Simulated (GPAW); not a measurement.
# Core-hole calculation of the Sn K edge in Sn (Fd-3m)

Aim: the near-edge shape at the Sn K edge of Sn (Fd-3m), and what the core hole does to it.

Calculated with GPAW 26.7.0; X-ray absorption from dipole matrix elements to empty bands, plane-wave PAW revPBE.

The database entry behind the starting cell differs from later determinations by our own check (about 0.3 % short, nanocrystals), so it need not match the best structure at ambient conditions.

## (1) The starting structure

Symmetry: Fd-3m, No. 227, cubic system. The conventional cell has a = 6.467 Å, b = 6.467 Å, c = 6.467 Å, α = 90.00°, β = 90.00°, γ = 90.00°. Sn has 4 Sn at 2.80 Å nearest.

## (2) Ground state of the crystal

The ground state comes first: it tells whether the system has a gap, which decides how the excited electron is treated.

scf.py

```python
import numpy as np
from ase import Atoms
from ase.parallel import parprint, paropen
from gpaw import GPAW, PW, FermiDirac, Mixer, MixerDif, setup_paths
from gpaw.test import gen
setup_paths.insert(0, '.')
gen('Sn', name='nch1s', xcname='revPBE', corehole=(1, 0, 0), write_xml=True)
from gpaw.mpi import world
world.barrier()

atoms = Atoms('Sn2',
    cell=[[0, 3.2333428, 3.2333428],
     [3.2333428, 0, 3.2333428],
     [3.2333428, 3.2333428, 0]],
    scaled_positions=[[0.75, 0.75, 0.75],
     [0.5, 0.5, 0.5]],
    pbc=True)
atoms.calc = calc = GPAW(legacy_gpaw=True, mode=PW(430), xc='revPBE', setups={0: 'nch1s'},
    kpts={'size': (7, 7, 7), 'gamma': True}, occupations=FermiDirac(0.05),
    charge=0, mixer=Mixer(0.1, 5, 50), maxiter=150,
    convergence={'density': 0.0001}, txt='scf.txt')
energy = atoms.get_potential_energy() + calc.get_reference_energy()
ef = calc.get_fermi_level()
out = dict(energy=energy, fermi=ef, forces=atoms.get_forces().tolist())
parprint(f'all-electron energy {energy:.4f} eV, Fermi level {ef:.4f} eV')
ev = np.array([[calc.get_eigenvalues(k, s) for k in range(len(calc.get_ibz_k_points()))] for s in range(calc.get_number_of_spins())])
out['homo'], out['lumo'], out['counts'] = ev[ev < ef].max(), ev[ev > ef].min(), sorted(set((ev < ef).sum((0, 2)).tolist()))
out['filled'] = (ev[:, 0] < ef).sum(1).tolist()
import json
with paropen('out.json', 'w') as f:
    json.dump(out, f)
```

The run is started by

```
$ OMP_NUM_THREADS=1 mpirun -n 4 gpaw python scf.py
```

Numbers of over 12 decimals in the logs are rounded to 6 here.

Output:

```text
Input parameters:
  convergence: {density: 0.0001}
  kpts: {gamma: True,
         size: (7, 7, 7)}
  maxiter: 150
  mixer: {backend: pulay,
          beta: 0.1,
          method: separate,
          nmaxold: 5,
          weight: 50}
  mode: {ecut: 430.0,
         name: pw}
  occupations: {fixmagmom: False,
                name: fermi-dirac,
                width: 0.05}
  setups: {0: nch1s}
  xc: revPBE

Initialize ...

[... PAW data sets ...]

Reference energy: -336034.171854  # eV

Spin-paired calculation

[... convergence settings ...]
Symmetries present (total): 24
  [... symmetry matrices ...]

343 k-points: 7 x 7 x 7 Monkhorst-Pack grid
20 k-points in the irreducible part of the Brillouin zone
       k-points in crystal coordinates                weights
   0:     0.00000000    0.00000000    0.00000000          1/343
   1:     0.14285714    0.14285714    0.00000000          6/343
   2:     0.14285714    0.14285714    0.14285714          8/343
   3:     0.28571429    0.14285714    0.14285714         12/343
   4:     0.28571429    0.28571429    0.00000000          6/343
   5:     0.28571429    0.28571429    0.14285714         24/343
   6:     0.28571429    0.28571429    0.28571429          8/343
   7:     0.42857143   -0.28571429   -0.28571429         12/343
   8:     0.42857143    0.28571429   -0.42857143         48/343
   9:     0.42857143    0.28571429   -0.28571429         24/343
          ...
  19:     0.42857143    0.42857143    0.42857143          8/343

Wave functions: Plane wave expansion
  Cutoff energy: 430.000 eV
  Number of coefficients (min, max): 1359, 1383
  Pulay-stress correction: 0.000000 eV/Ang^3 (de/decut=0.000000)
  Using FFTW library
  Wavefunction extrapolation:
    Improved wavefunction reuse through dual PAW basis

Occupation numbers: Fermi-Dirac:
  width: 0.0500  # eV

Eigensolver
   Davidson(niter=2)

Densities:
  Coarse grid: 24*24*24 grid
  Fine grid: 48*48*48 grid
  Total Charge: 0.000000

Density mixing:
  Method: separate
  Backend: pulay
  Linear mixing parameter: 0.1
  old densities: 5
  Width of damping distribution: 1.1
  Damping of long wavelength oscillations: 50

[... Hamiltonian set-up ...]
Number of atoms: 2
Number of atomic orbitals: 18
Number of bands in calculation: 18
Number of valence electrons: 28
Bands to converge: occupied

... initialized

Initializing position-dependent things.

Density initialized from atomic densities
Creating initial wave functions:
  18 bands from LCAO basis set

            Sn

       Sn

Atomic positions and initial magnetic moments

Positions:
   0 Sn     4.850014    4.850014    4.850014    ( 0.0000,  0.0000,  0.0000)
   1 Sn     3.233343    3.233343    3.233343    ( 0.0000,  0.0000,  0.0000)

Unit cell:
           periodic     x           y           z      points  spacing
  1. axis:    yes    0.000000    3.233343    3.233343    24     0.1556
  2. axis:    yes    3.233343    0.000000    3.233343    24     0.1556
  3. axis:    yes    3.233343    3.233343    0.000000    24     0.1556

  Lengths:   4.572637   4.572637   4.572637
  Angles:   60.000000  60.000000  60.000000

Effective grid spacing dv^(1/3) = 0.1697

iter:   1    -7.309742
iter:   2    -7.325115   -1.54  -1.46
iter:   3    -7.328290   -2.08  -1.49
iter:   4    -7.331254c  -3.27  -2.47
iter:   5    -7.325022c  -3.72  -2.29
iter:   6    -7.324070c  -4.29  -2.37
iter:   7    -7.323826c  -4.92  -2.75
iter:   8    -7.323827c  -5.36  -3.00
iter:   9    -7.323839c  -5.52  -3.75
iter:  10    -7.323835c  -6.25  -3.44
iter:  11    -7.323835c  -7.49c -4.53c

Converged after 11 iterations.

Dipole moment: (4.446389, 4.446389, 4.446389) |e|*Ang

Energy contributions relative to reference atoms: (reference = -336034.171854)

Kinetic:        +14.467279
Potential:      -13.207677
External:        +0.000000
XC:              -8.723724
Entropy (-ST):   -0.001634
Local:           +0.141103
SIC:             +0.000000
--------------------------
Free energy:     -7.324652
Extrapolated:    -7.323835

Showing only first 2 kpts
 Kpt  Band  Eigenvalues  Occupancy
  0    12      5.22594    0.50084
  0    13      5.22594    0.50084
  0    14      5.22594    0.50082
  0    15      7.30944    0.00000

  1    12      4.34426    2.00000
  1    13      4.34426    2.00000
  1    14      6.71805    0.00000
  1    15      6.99603    0.00000

Fermi level: 5.17112

No gap
No difference between direct/indirect transitions

Forces in eV/Ang:
  0 Sn    0.00000    0.00000   -0.00000
  1 Sn    0.00000   -0.00000   -0.00000
Scalar-relativistic atomic revPBE calculation for Sn (Tin, Z=50)
Core hole in 1s state (1s occupation: 2.0)
750 radial gridpoints.
|------------------------------------------------|
|------------------------------------------------|
[... the atom generator's iteration count ...]

Energy contributions:
-------------------------
Kinetic:    +6441.137047
XC:          -164.965038
Potential: -12450.686109
-------------------------
Total:      -6174.514099

state      eigenvalue         ekin         rmax
-----------------------------------------------
1s^2.0 : -1065.022760  1356.119214        0.019
2s^2.0 :  -160.837614   281.818803        0.106
2p^6.0 :  -144.499579   267.116004        0.085
3s^2.0 :   -31.039964    80.293651        0.308
3p^6.0 :   -25.682214    74.430971        0.301
3d^10.0:   -17.397194    67.597129        0.251
4s^2.0 :    -4.917313    21.390483        0.746
4p^6.0 :    -3.296972    18.106176        0.789
4d^10.0:    -0.949097    11.974441        0.887
5s^2.0 :    -0.384741     2.715826        2.018
5p^2.0 :    -0.133850     1.413242        2.566
-----------------------------------------------
(units: Bohr and Hartree)

Generating PAW setup
Kinetic energy of the core from tauc = 6494.635599405009
Cutoffs:
rc(s)=2.270
rc(p)=2.400
rc(d)=2.240
rc(vbar)=2.250
rc(comp)=2.260
rc(nct)=2.400

Kinetic energy of the core states: 6313.134505
Charge: 0.0
Core electrons: 36.0
Valence electrons: 14.0
Pseudo-core charge: 0.321775
Shape function alpha=1.958
Pseudo-electron charge 6.776349
state    eigenvalue         norm
--------------------------------
5s(2) :    -0.384741     1.145948
*s    :     0.615259
5p(2) :    -0.133850     1.022673
*p    :     0.866150
4d(10):    -0.949097     0.211733
*d    :     0.050903
--------------------------------

Diagonalizing with gridspacing h=0.050

state   all-electron     PAW
-------------------------------
5s:      -0.384741    -0.385255
5p:      -0.133850    -0.134461
4d:      -0.949097    -0.950003
*f:                    0.061506
-------------------------------
all-electron energy -336041.4957 eV, Fermi level 5.1711 eV
```

The job ended after 5.2 s (4 MPI ranks of Arm Neoverse V2, shared host; peak memory 0.18 GiB; 20 s of CPU time).

The mesh shows no gap, so the system is treated as a metal and the core electron is put at the Fermi level (neutral cell).

## (3) Spectrum without a core hole, Sn atom 1

This cheap baseline ignores the attraction of the hole: it shows the absorber's empty states as they are in the ground state. The data set with a hole of occupation 0 only carries the core orbital.

The absorber has 4 Sn at 2.80 Å (tetrahedral, site symmetry -43m).

xas.py

```python
import numpy as np
from ase import Atoms
from ase.parallel import parprint, paropen
from gpaw import GPAW, PW, FermiDirac, Mixer, MixerDif, setup_paths
from gpaw.test import gen
setup_paths.insert(0, '.')
gen('Sn', name='nch1s', xcname='revPBE', corehole=(1, 0, 0), write_xml=True)
from gpaw.mpi import world
world.barrier()

atoms = Atoms('Sn2',
    cell=[[0, 3.2333428, 3.2333428],
     [3.2333428, 0, 3.2333428],
     [3.2333428, 3.2333428, 0]],
    scaled_positions=[[0.75, 0.75, 0.75],
     [0.5, 0.5, 0.5]],
    pbc=True)
atoms.calc = calc = GPAW(legacy_gpaw=True, mode=PW(430), xc='revPBE', setups={0: 'nch1s'},
    kpts={'size': (9, 9, 9), 'gamma': True}, occupations=FermiDirac(0.1),
    charge=0, mixer=Mixer(0.1, 5, 50), maxiter=150,
    convergence={'density': 0.0001}, txt='scf.txt')
energy = atoms.get_potential_energy() + calc.get_reference_energy()
ef = calc.get_fermi_level()
out = dict(energy=energy, fermi=ef, forces=atoms.get_forces().tolist())
parprint(f'all-electron energy {energy:.4f} eV, Fermi level {ef:.4f} eV')
ev = np.array([[calc.get_eigenvalues(k, s) for k in range(len(calc.get_ibz_k_points()))] for s in range(calc.get_number_of_spins())])
out['homo'], out['lumo'], out['counts'] = ev[ev < ef].max(), ev[ev > ef].min(), sorted(set((ev < ef).sum((0, 2)).tolist()))
out['filled'] = (ev[:, 0] < ef).sum(1).tolist()

from ase.units import Ha
from gpaw.xas import dipole_matrix_elements
nb = int(calc.get_number_of_electrons() / 2) + 43
top, nb = nb, nb + 8 + nb // 12
nscf = calc.fixed_density(kpts={'size': (5, 5, 5), 'gamma': True}, nbands=nb,
    convergence={'bands': top, 'eigenstates': 1e-5}, maxiter=60, txt='nscf.txt')
cell = atoms.cell.array
ops = [cell.T @ U.T @ np.linalg.inv(cell.T) for U in nscf.wfs.kd.symmetry.op_scc]
E = np.arange(-25, 34, 0.1)
fwhm = np.interp(E, [4, 25], [8.49, 8.49])
Y, X, zero, highest = 0, 0, 1e9, 1e9
for spin in range(nscf.get_number_of_spins()):
    wfs = nscf.wfs
    A = dipole_matrix_elements(wfs.setups[0])
    eps = np.zeros((wfs.kd.nibzkpts, nb))
    d = np.zeros((3, A.shape[1], wfs.kd.nibzkpts, nb), complex)
    for kpt in wfs.kpt_u:
        if kpt.s == spin and 0 in kpt.P_ani:
            eps[kpt.k] = kpt.eps_n * Ha
            d[:, :, kpt.k] = (kpt.weight * wfs.nspins / 2) ** 0.5 * np.inner(A, kpt.P_ani[0])
    world.sum(eps)
    world.sum(d)
    T = np.einsum('amkn,bmkn->abkn', d, d.conj()).real
    T = sum(np.einsum('ai,ijkn,bj->abkn', R, T, R) for R in ops) / len(ops)
    empty = eps > ef
    zero, highest = min(zero, eps[empty].min()), min(highest, eps[:, top - 1].min())
    lines = [(eps, T, empty)] if spin == 0 else lines + [(eps, T, empty)]
for eps, T, empty in lines:
    f = np.einsum('aakn->akn', T).reshape(3, -1)
    x = eps.ravel() - zero
    w = np.interp(x, E, fwhm) / 2.35482
    g = np.exp(-0.5 * ((E[:, None] - x) / w) ** 2) / (w * (2 * np.pi) ** 0.5)
    Y = Y + (f * empty.ravel()) @ g.T
    X = X + (f * ~empty.ravel()) @ g.T
out.update(E=E.round(2).tolist(), xas=Y.tolist(), xes=X.tolist(), zero=zero, valid=highest - zero, nk=len(eps), nb=nb)
for i in range(0, len(E), 10):
    parprint(f'{E[i]:7.2f}', *(f'{v:10.3e}' for v in Y[:, i]))
import json
with paropen('out.json', 'w') as f:
    json.dump(out, f)
```

The run is started by

```
$ OMP_NUM_THREADS=1 mpirun -n 4 gpaw python xas.py
```

Output:

```text
Input parameters:
  convergence: {density: 0.0001}
  kpts: {gamma: True,
         size: (9, 9, 9)}
  maxiter: 150
  mixer: {backend: pulay,
          beta: 0.1,
          method: separate,
          nmaxold: 5,
          weight: 50}
  mode: {ecut: 430.0,
         name: pw}
  occupations: {fixmagmom: False,
                name: fermi-dirac,
                width: 0.1}
  setups: {0: nch1s}
  xc: revPBE

Initialize ...

[...]
*d    :     0.050903
--------------------------------

Diagonalizing with gridspacing h=0.050

state   all-electron     PAW
-------------------------------
5s:      -0.384741    -0.385255
5p:      -0.133850    -0.134461
4d:      -0.949097    -0.950003
*f:                    0.061506
-------------------------------
all-electron energy -336041.5087 eV, Fermi level 5.1824 eV
[...]
32.00  1.642e-08  1.642e-08  1.642e-08
  33.00  1.659e-08  1.659e-08  1.659e-08
[key lines of the parts left out:]
Converged after 12 iterations.
Dipole moment: (4.447821, 4.447821, 4.447821) |e|*Ang
Free energy:     -7.339797
Fermi level: 5.18236
```

Elapsed: 11 s, on 4 MPI ranks; peak memory 0.19 GiB.

The Sn K spectrum, Sn atom 1, no core hole (energy from the lowest empty level; intensity scaled to a mean of 1 over the first 20 eV):

| E (eV) | intensity |
| --- | --- |
| -2.0 | 0.29 |
| -1.5 | 0.35 |
| -1.0 | 0.41 |
| -0.5 | 0.48 |
| 0.0 | 0.55 |
| 0.5 | 0.63 |
| 1.0 | 0.70 |
| 1.5 | 0.78 |
| 2.0 | 0.85 |
| 2.5 | 0.92 |
| 3.0 | 0.98 |
| 3.5 | 1.03 |
| 4.0 | 1.08 |
| 4.5 | 1.12 |
| 5.0 | 1.16 |
| 5.5 | 1.18 |
| 6.0 | 1.20 |
| 6.5 | 1.20 |
| 7.0 | 1.21 |
| 7.5 | 1.20 |
| 8.0 | 1.19 |
| 8.5 | 1.17 |
| 9.0 | 1.16 |
| 9.5 | 1.13 |
| 10.0 | 1.11 |
| 10.5 | 1.08 |
| 11.0 | 1.05 |
| 11.5 | 1.03 |
| 12.0 | 1.00 |
| 12.5 | 0.98 |
| 13.0 | 0.96 |
| 13.5 | 0.94 |
| 14.0 | 0.93 |
| 14.5 | 0.92 |
| 15.0 | 0.91 |
| 15.5 | 0.91 |
| 16.0 | 0.91 |
| 16.5 | 0.91 |
| 17.0 | 0.92 |
| 17.5 | 0.93 |
| 18.0 | 0.93 |
| 18.5 | 0.94 |
| 19.0 | 0.94 |
| 19.5 | 0.95 |
| 20.0 | 0.95 |
| 20.5 | 0.95 |
| 21.0 | 0.95 |
| 21.5 | 0.95 |
| 22.0 | 0.95 |
| 22.5 | 0.95 |
| 23.0 | 0.95 |
| 23.5 | 0.95 |
| 24.0 | 0.95 |
| 24.5 | 0.95 |
| 25.0 | 0.95 |
| 25.5 | 0.95 |
| 26.0 | 0.96 |
| 26.5 | 0.96 |
| 27.0 | 0.97 |
| 27.5 | 0.97 |
| 28.0 | 0.97 |
| 28.5 | 0.98 |
| 29.0 | 0.98 |
| 29.5 | 0.99 |
| 30.0 | 0.99 |
| 30.5 | 0.99 |
| 31.0 | 0.99 |

Main maxima below 27 eV (height): 6.8 eV (1.21). A K edge sees empty p states on the absorber.

The same matrix elements for filled bands give the Sn K emission of Sn atom 1 (ground-state approximation; energy from the lowest empty level, largest value 1):

| E (eV) | emission |
| --- | --- |
| -24.00 | 0.00 |
| -23.25 | 0.00 |
| -22.50 | 0.00 |
| -21.75 | 0.00 |
| -21.00 | 0.00 |
| -20.25 | 0.00 |
| -19.50 | 0.00 |
| -18.75 | 0.00 |
| -18.00 | 0.00 |
| -17.25 | 0.00 |
| -16.50 | 0.01 |
| -15.75 | 0.01 |
| -15.00 | 0.02 |
| -14.25 | 0.02 |
| -13.50 | 0.04 |
| -12.75 | 0.05 |
| -12.00 | 0.08 |
| -11.25 | 0.11 |
| -10.50 | 0.15 |
| -9.75 | 0.21 |
| -9.00 | 0.28 |
| -8.25 | 0.36 |
| -7.50 | 0.45 |
| -6.75 | 0.56 |
| -6.00 | 0.67 |
| -5.25 | 0.77 |
| -4.50 | 0.87 |
| -3.75 | 0.94 |
| -3.00 | 0.99 |
| -2.25 | 1.00 |
| -1.50 | 0.97 |
| -0.75 | 0.91 |
| 0.00 | 0.82 |
| 0.75 | 0.71 |
| 1.50 | 0.59 |
| 2.25 | 0.48 |
| 3.00 | 0.37 |

Emission maxima: -2.4 eV (1.00).

## (4) Supercell without a hole, the energy reference

The photon energy needs a difference of total energies, so the cell and mesh of the coming hole run are first run without a hole.

Edit scf.py of step 2 so:

```diff
@@ -10,11 +10,21 @@
 
-atoms = Atoms('Sn2',
-    cell=[[0, 3.2333428, 3.2333428],
-     [3.2333428, 0, 3.2333428],
-     [3.2333428, 3.2333428, 0]],
-    scaled_positions=[[0.75, 0.75, 0.75],
-     [0.5, 0.5, 0.5]],
+atoms = Atoms('Sn12',
+    cell=[[-3.2333428, -3.2333428, -6.4666856],
+     [-3.2333428, -3.2333428, 6.4666856],
+     [-3.2333428, 6.4666856, 3.2333428]],
+    scaled_positions=[[0.875, 0.625, 0],
+     [0.54166667, 0.625, 0.33333333],
+     [0.375, 0.125, 0],
+     [0.20833333, 0.625, 0.66666667],
+     [0.04166667, 0.125, 0.33333333],
+     [0.70833333, 0.125, 0.66666667],
+     [0.25, 0.75, 0],
+     [0.91666667, 0.75, 0.33333333],
+     [0.75, 0.25, 0],
+     [0.58333333, 0.75, 0.66666667],
+     [0.41666667, 0.25, 0.33333333],
+     [0.08333333, 0.25, 0.66666667]],
     pbc=True)
 atoms.calc = calc = GPAW(legacy_gpaw=True, mode=PW(430), xc='revPBE', setups={0: 'nch1s'},
-    kpts={'size': (7, 7, 7), 'gamma': True}, occupations=FermiDirac(0.05),
+    kpts={'size': (3, 2, 3), 'gamma': True}, occupations=FermiDirac(0.1),
     charge=0, mixer=Mixer(0.1, 5, 50), maxiter=150,
```

The run is started by

```
$ OMP_NUM_THREADS=1 mpirun -n 4 gpaw python scf.py
```

Output:

```text
Input parameters:
  convergence: {density: 0.0001}
  kpts: {gamma: True,
         size: (3, 2, 3)}
  maxiter: 150
  mixer: {backend: pulay,
          beta: 0.1,
          method: separate,
          nmaxold: 5,
          weight: 50}
  mode: {ecut: 430.0,
         name: pw}
  occupations: {fixmagmom: False,
                name: fermi-dirac,
                width: 0.1}
  setups: {0: nch1s}
  xc: revPBE

Initialize ...

[...]
*s    :     0.615259
5p(2) :    -0.133850     1.022673
*p    :     0.866150
4d(10):    -0.949097     0.211733
*d    :     0.050903
--------------------------------

Diagonalizing with gridspacing h=0.050

state   all-electron     PAW
-------------------------------
5s:      -0.384741    -0.385255
5p:      -0.133850    -0.134461
4d:      -0.949097    -0.950003
*f:                    0.061506
-------------------------------
all-electron energy -2016248.9546 eV, Fermi level 5.2054 eV
[key lines of the parts left out:]
Converged after 12 iterations.
Dipole moment: (9.002869, 9.002869, -8.703837) |e|*Ang
Free energy:    -43.956289
Fermi level: 5.20545
```

It took 44 s on 4 MPI ranks; peak memory 0.37 GiB.

Reference energy: -2016248.955 eV with the cores included.

(Continued in part 2 of 3.)

[Banner, clock and machine lines of the logs are left out without a mark of their own.]

[Logs are printed without paths, hosts, clocks, repeated set-up lines and the standing remarks that a program may print on its own settings, such as how far it seeks lower states.]

[Hosts, paths, dates, database ids (printed as entryN), source tags and the programs' standing remarks are cut or masked in the printed files.]

[Lists of maxima count a maximum above −3 eV only where it reaches 4 % of the highest in the window and stands out from its surroundings by 2 % of it (1.5 % where it reaches 55 %); shoulders and weaker maxima are passed over, and of the rest the first, up to two pre-edge ones and the few strongest are named.]
